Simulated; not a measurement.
**SiOs: the spin part of the Knight shift**

Wanted: spin susceptibility and spin part of the Knight shift of SiOs, from the response to a Zeeman field.

Method: DFT, PBE, plane-wave PAW, default files (PAW set soft_2), collinear spin, scalar-relativistic.

## 1. The structure

The structure is cubic, space group Pm-3m (No. 221). Conventional cell: a = 2.938 Å, b = 2.938 Å, c = 2.938 Å, α = 90.00°, β = 90.00°, γ = 90.00°. Os has 8 Si at 2.54 Å nearest. Nearest to Si lie 8 Os at 2.54 Å. Farther neighbours are not listed.

The cell is a computed entry of the Materials Project; it need not be the form that is stable at ambient conditions.

## 2. Applying a field to the spins

A field acting on the spins alone polarises the electrons at the Fermi level, and through exchange the cores. The spin density that this leaves at a nucleus gives the contact field (2μ₀/3) μB ρ_s, and its ratio to B is the isotropic contact shift K; the spin-dipolar anisotropy is not included. The field, 300 T, is far above laboratory fields so that the moment stands clear of numerical noise; it splits the spins by 35 meV, against a smearing of 50 meV. The net moment comes from states near the Fermi level, so the mesh must be dense.

input.yaml reads:

```yaml
crystal:
  lattice:
    - [2.937789, 0.0, 0.0]
    - [0.0, 2.937789, 0.0]
    - [0.0, 0.0, 2.937789]
  atoms:
    - { symbol: Os, position: [0.0, 0.0, 0.0] }
    - { symbol: Si, position: [0.5, 0.5, 0.5] }
kpoints:
  mp_grid: { grid: [18, 18, 18] }
scf:
  lower_state_search: "off"
  occupations: { method: fermi_dirac, width: 0.05 }
  convergence: { dr2_threshold: 1.0e-10 }
hamiltonian:
  xc: pbe
output:
  efg: { contact_densities: true, quadrupole_moments_barn: { Os: 0.856 } }
  forces: true
  dos: { de: 0.02 }
  write_density: true
  write_potential: true
  elf: true
  volumetric_format: npy
magnetization:
  spin_polarized: true
  magnetic_field: 300
```

Launch:

```
dft run input.yaml --threads 2 --pin off --max-ram 4096MiB --backend cpu --events-out ev --progress --plain --runs-dir out
```

Numbers of over 12 decimals in the logs are rounded to 6 here.

The log of the run:

```text
[a pick of lines, long numbers rounded; other set-up, energy and force rows are left out]
Functional definition: PBE
Basis set: ecut = 420 eV, 485 PW (Γ), exchange–correlation on 40×40×40 points (8 copies of the dense FFT grid, shifted against one another)
Symmetry: 48 space group operations
k-points: 220 of 5832
SCF iter   1: F=—  HF=-12020.025804 eV  |F-HF|=—  |Δ(HF+E_count)|=         —  Δρ=4.49e-2 (↑2.63e-2 ↓4.49e-2)  dr2=3.71e-1  dr2_m=2.12e-1  M=1.100 μB ∫|m|=1.100 μB  ethr=1.95e-3  ⟨swp⟩=1.0  Hψ=45531  notcnv=0
SCF iter   2: F=—  HF=-12021.000135 eV  |F-HF|=—  |Δ(HF+E_count)|=         —  Δρ=4.49e-2 (↑4.49e-2 ↓2.87e-2)  dr2=4.00e-1  dr2_m=1.80e-1  M=0.071 μB ∫|m|=0.084 μB  β_m=0.30  ethr=1.86e-3  ⟨swp⟩=1.0  Hψ=7040  notcnv=0
preconditioner: auto → none  [metal: Δε(μ)=0.008 eV  Ē_g=11.539 eV  σ=0.050 eV  W_gap=0.04  n_scr=6 (ndim 8)  ℏωp=25.5 eV  f_vac=0.000  D(μ)=0.41/eV (n_scr^D=0)  sad-step TF]
SCF iter   3: F=—  HF=-12020.997737 eV  |F-HF|=—  |Δ(HF+E_count)|=   2.40e-3  Δρ=3.16e-2 (↑3.16e-2 ↓2.22e-2)  dr2=1.88e-1  dr2_m=9.61e-2  M=0.041 μB ∫|m|=0.053 μB  β_m=0.30  ethr=1.86e-3  ⟨swp⟩=1.8  Hψ=7493  notcnv=0
SCF iter   4: F=—  HF=-12021.010381 eV  |F-HF|=—  |Δ(HF+E_count)|=         —  Δρ=5.14e-3 (↑5.11e-3 ↓5.14e-3)  dr2=1.47e-2  dr2_m=1.36e-6  M=0.003 μB ∫|m|=0.003 μB  β_m=1.00  ethr=9.39e-4  ⟨swp⟩=4.7  Hψ=26562  notcnv=0  defer=342
SCF iter   5: F=—  HF=-12021.008621 eV  |F-HF|=—  |Δ(HF+E_count)|=   1.76e-3  Δρ=3.41e-3 (↑3.41e-3 ↓3.41e-3)  dr2=6.01e-3  dr2_m=6.53e-9  M=0.003 μB ∫|m|=0.003 μB  β_m=0.30  ethr=7.36e-5  ⟨swp⟩=1.1  Hψ=10624  notcnv=0  defer=342
SCF iter   6: F=—  HF=-12021.007894 eV  |F-HF|=—  |Δ(HF+E_count)|=   7.27e-4  Δρ=8.14e-4 (↑8.14e-4 ↓8.14e-4)  dr2=2.60e-4  dr2_m=4.47e-9  M=0.003 μB ∫|m|=0.003 μB  β_m=0.30  ethr=3.00e-5  ⟨swp⟩=2.0  Hψ=10167  notcnv=0  defer=342
SCF iter   7: F=—  HF=-12021.007911 eV  |F-HF|=—  |Δ(HF+E_count)|=   1.75e-5  Δρ=5.58e-4 (↑5.57e-4 ↓5.58e-4)  dr2=1.13e-4  dr2_m=2.30e-9  M=0.003 μB ∫|m|=0.003 μB  β_m=0.58  ethr=1.30e-6  ⟨swp⟩=1.0  Hψ=6416  notcnv=0  defer=342
SCF iter   8: F=—  HF=-12021.007952 eV  |F-HF|=—  |Δ(HF+E_count)|=   4.11e-5  Δρ=1.86e-4 (↑1.86e-4 ↓1.85e-4)  dr2=5.16e-5  dr2_m=1.14e-10  M=0.003 μB ∫|m|=0.003 μB  β_m=0.46  ethr=5.65e-7  ⟨swp⟩=2.4  Hψ=9765  notcnv=0  defer=342
SCF iter   9: F=—  HF=-12021.007933 eV  |F-HF|=—  |Δ(HF+E_count)|=   1.94e-5  Δρ=1.70e-5 (↑1.70e-5 ↓1.70e-5)  dr2=1.26e-7  dr2_m=1.85e-11  M=0.003 μB ∫|m|=0.003 μB  β_m=0.63  ethr=2.58e-7  ⟨swp⟩=2.3  Hψ=8332  notcnv=0  defer=342
SCF iter  10: F=—  HF=-12021.007932 eV  |F-HF|=—  |Δ(HF+E_count)|=   1.25e-6  Δρ=4.78e-6 (↑4.78e-6 ↓4.77e-6)  dr2=6.99e-9  dr2_m=3.91e-12  M=0.003 μB ∫|m|=0.003 μB  β_m=0.80  ethr=6.32e-10  ⟨swp⟩=2.0  Hψ=8274  notcnv=0  defer=342
SCF iter  11: F=-12021.007932 eV  HF=-12021.007932 eV  |F-HF|=2.55e-11  |Δ(HF+E_count)|=   3.89e-9  Δρ=2.69e-7 (↑2.48e-7 ↓2.69e-7)  dr2=4.31e-11  dr2_m=3.00e-13  M=0.003 μB ∫|m|=0.003 μB  β_m=0.86  ethr=1.00e-12  ⟨swp⟩=7.4  Hψ=37232  notcnv=0
SCF iter  12: F=-12021.007932 eV  HF=-12021.007932 eV  |F-HF|=1.82e-12  |Δ(HF+E_count)|=  7.28e-12  Δρ=4.65e-8 (↑4.65e-8 ↓3.18e-8)  dr2=1.66e-12  dr2_m=3.45e-14  M=0.003 μB ∫|m|=0.003 μB  β_m=0.86  ethr=1.00e-12  ⟨swp⟩=3.9  Hψ=25147  notcnv=0
SCF iter  13: F=-12021.007932 eV  HF=-12021.007932 eV  |F-HF|=0.00e0  |Δ(HF+E_count)|=  1.82e-12  Δρ=8.01e-9 (↑8.01e-9 ↓2.36e-9)  dr2=1.75e-14  dr2_m=5.59e-15  M=0.003 μB ∫|m|=0.003 μB  β_m=0.93  ethr=1.00e-12  ⟨swp⟩=3.0  Hψ=22099  notcnv=0
SCF iter  14: F=-12021.007932 eV  HF=-12021.007932 eV  |F-HF|=0.00e0  |Δ(HF+E_count)|=  3.64e-12  Δρ=1.83e-9 (↑1.83e-9 ↓1.33e-9)  dr2=6.54e-16  dr2_m=4.09e-16  M=0.003 μB ∫|m|=0.003 μB  ethr=1.00e-12  ⟨swp⟩=2.0  Hψ=17185  notcnv=0
SCF converged after 14 iterations
Magnetization: 0.0033 μB (10.0017 up, 9.9983 down)
Absolute magnetization: 0.0033 μB (∫|ρ↑−ρ↓|, with the PAW one-centre terms)
Per-site moments (μB) at R_I (Å): [(0.00131211, 1.049482), (0.000942298, 1.049482)]
Free energy (F): -12021.007932 eV
Fermi energy:    20.854452 eV
--- Forces (eV/Å), atoms counted from 1 ---
--- PAW observables at the nuclei: V_zz in 10²¹ V/m², potentials from the cell's mean, atoms counted from 1 ---
  atom   1  Os V_zz =    +0.000000   η = 0.0000   by run symmetry: forbidden   C_q = +0.0000 MHz
            electrostatic potential = -15463.172204 V   contact ρ = 10311430.970370 e/Å³   contact ρ_s (e/Å³): all electrons +0.009437, valence +0.012519
  atom   2  Si V_zz =    +0.000000   η = 0.0000   by run symmetry: forbidden
            electrostatic potential = -1374.834736 V   contact ρ = 12808.831670 e/Å³   contact ρ_s (e/Å³): all electrons +0.031305, valence +0.031142
--- Band table (eV; the first three rows and the last of 440) ---
  k-point 0 ↑: bands = ["-65.3931", "-24.7948", "-24.7948", "-24.7948", "6.6390", "15.1593", "15.1593", "20.2155", "20.2155", "20.2155", "22.9583", "22.9583", "22.9583", "30.1804", "30.6806", "30.6806"]
  k-point 1 ↑: bands = ["-65.3928", "-24.8033", "-24.7940", "-24.7940", "6.7041", "15.1688", "15.1864", "20.0169", "20.0169", "20.2280", "22.7214", "23.1973", "23.1973", "30.3457", "30.4570", "30.9201"]
  k-point 2 ↑: bands = ["-65.3918", "-24.8277", "-24.7919", "-24.7919", "6.8978", "15.1744", "15.2658", "19.5628", "19.5628", "20.2643", "22.1695", "23.7735", "23.7735", "29.8718", "30.4897", "31.8448"]
  k-point 219 ↓: bands = ["-65.3239", "-24.9691", "-24.9691", "-24.9691", "13.2107", "13.2107", "13.2107", "17.2288", "22.4344", "22.4344", "23.0450", "23.0450", "23.0450", "28.4795", "28.4795", "28.4795"]
```

Elapsed: 23 s, on 2 threads of Arm Neoverse N1, shared host; peak memory 0.45 GiB; 36 s of CPU time.

The moment is 0.00335 μB a cell, a spin susceptibility of 3.12 × 10⁻⁶ emu per mole of atoms. With 7.769 T for 1 e/Å³:

| site | nucleus | contact shift (ppm) | from valence states | rest (mostly cores) |
| --- | --- | --- | --- | --- |
| Os | 189Os | 244 | 324 | -80 |
| Si | 29Si | 811 | 807 | 4.2 |

The split depends on the files: semicore shells that they treat as valence count in the first part.

## 3. Is the response linear?

The shift is a ratio that holds only while the moment grows in step with the field, so the field is doubled.

Changes to input.yaml since step 2:

```diff
@@ -19,9 +19,4 @@
   forces: true
-  dos: { de: 0.02 }
-  write_density: true
-  write_potential: true
-  elf: true
-  volumetric_format: npy
 magnetization:
   spin_polarized: true
-  magnetic_field: 300
+  magnetic_field: 600
```

The log of the run:

```text
[a pick of lines, long numbers rounded; other set-up, energy and force rows are left out]
[...]
Basis set: ecut = 420 eV, 485 PW (Γ), exchange–correlation on 40×40×40 points (8 copies of the dense FFT grid, shifted against one another)
[... 1 set-up line as in the run before ...]
k-points: 220 of 5832
[...]
SCF converged after 14 iterations
Magnetization: 0.0067 μB (10.0034 up, 9.9966 down)
Absolute magnetization: 0.0067 μB (∫|ρ↑−ρ↓|, with the PAW one-centre terms)
Per-site moments (μB) at R_I (Å): [(0.00263691, 1.049482), (0.00190651, 1.049482)]
Free energy (F): -12021.008019 eV
Fermi energy:    20.853243 eV
--- Forces (eV/Å), atoms counted from 1 ---
[...]
atom   1  Os V_zz =    -0.000000   η = 0.0000   by run symmetry: forbidden   C_q = -0.0000 MHz
[...]
atom   2  Si V_zz =    +0.000000   η = 0.0000   by run symmetry: forbidden
[...]
```

Run time: 20 s. Hardware: 2 threads; peak memory 0.44 GiB.

The moment goes from 0.00335 to 0.00674 μB, a factor of 2.01, and the shift of Os from 244 to 237 ppm. The response is linear on all sites, to 3 % of the larger of shift and valence part or 3 ppm; the largest move is +14 ppm, on Si.

## 4. Other settings

Each row names what differs in the settings from the first run, the PAW files staying the same unless named (PBE, default files (PAW set soft_2), mesh 18×18×18, fermi dirac smearing of 0.05 eV, cutoff 420 eV, 300 T). Shifts in ppm; times on 2 threads of Arm Neoverse N1, shared host.

| run | time | χ_s (10⁻⁶ emu/mol) | Os | Si |
| --- | --- | --- | --- | --- |
| first run | 23 s | 3.12 | 244 | 811 |
| JTH files, cutoff 600 eV | 25 s | 3.15 | 280 | 830 |
| fermi dirac 0.15 eV | 18 s | 5.15 | 275 | 1190 |
| fermi dirac 0.2 eV | 19 s | 5.96 | 436 | 1250 |
| mesh 19×19×19, volume × 0.960 | 16 s | 5.59 | 535 | 1080 |
| PBEsol | 18 s | 3.21 | 280 | 822 |

## 5. Results

```
189Os contact shift : 244 ppm
29Si contact shift  : 811 ppm
spin susceptibility : 3.12 × 10⁻⁶ emu per mole of atoms
```

In words: The spin part of the Knight shift is 244 ppm on Os and 811 ppm on Si in the first run. For its size, with shifts under 60 ppm counted as 60, Os moves most with the settings. Widening the smearing to 0.2 eV changes the shift of Os by +78 %. No row of the table has a finer mesh on this cell, so the value may still hold a sampling error. Another functional changes the shift of Os by +14 % (PBEsol). Other files change the shift of Os by +15 % (JTH files, with their own cutoff). Over the rows of this table on the first cell the shift spans 244 to 436 ppm on Os and 811 to 1250 ppm on Si. 1 further run of this session (failed, refused or on trial settings) is not shown. The orbital shift is left out; on d- and f-block metals such as Os it can be large. Spin-orbit coupling is missing.

[Logs are printed without paths, hosts, clocks, repeated set-up lines and the standing remarks that a program may print on its own settings, such as how far it seeks lower states.]

[Hosts, paths, dates, database ids (printed as entryN), source tags and the programs' standing remarks are cut or masked in the printed files.]
